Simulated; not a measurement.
ZrBrN (layers cut from the bulk crystal), computed twice by G0W0.

The cell holds 6 atoms: 2 Br, 2 Zr and 2 N. Cell: a = 3.635 Å, b = 3.635 Å, c = 36.300 Å, α = 90.0°, β = 90.0°, γ = 120.0°. It derives from ZrBrN. Vacuum lies along c.

```xyz
6
Lattice="3.6349 0.0000 0.0000 -1.8174 3.1479 0.0000 0.0000 0.0000 36.3000" Properties=species:S:1:pos:R:3
Br    1.4956    1.2351   14.8665
Zr    3.3130    0.1858   16.8506
N    -0.3219    2.2844   17.2831
N     3.3130    0.1858   19.0169
Zr   -0.3219    2.2844   19.4494
Br    1.4956    1.2351   21.4335
```

The structure was relaxed with PBE-D3(BJ). The runs that relaxed it are not among those shown. PAW set soft_2, made with PBE.

The first (start PBE, 6×6×1 mesh, 284 empty bands, screening to 45 eV; 4 threads of Arm Neoverse V1, shared host) gave, on its mesh: starting gap 1.69 eV, G0W0 gap 2.89 eV, mean of 1 + 4πα/V (set by the cell height) 2.06, 92 s.

The second gave: starting gap 1.69 eV, G0W0 gap 3.07 eV, mean of 1 + 4πα/V (set by the cell height) 2.07, 36 s.

**Question.** What was changed in the input? Choose among start, files, mesh, bands and cutoff, frequency model or another key.

Changed: empty bands from 284 to 117 and screening cutoff (eV) from 45.0 to 25. The starting gap stayed, which rules out the functional and points to the GW step. Other changes could give like numbers; this is the one that was made.

Limits: not at the basis limit; coarse mesh for a sheet; no spin-orbit coupling.

[Paths, hosts, dates, memory and timing lines, banners, echoed tables and standing remarks are left out of the program output.]

[Logs are printed without paths, hosts, clocks, repeated set-up lines and the standing remarks that a program may print on its own settings, such as how far it seeks lower states.]

[Runs of the session that timed out or met a known fault of the program may be left out.]

[Cells called generated may have been cut or substituted from an entry of the Crystallography Open Database or the Materials Project.]

[Hosts, paths, dates, database ids (printed as entryN), source tags and the programs' standing remarks are cut or masked in the printed files.]
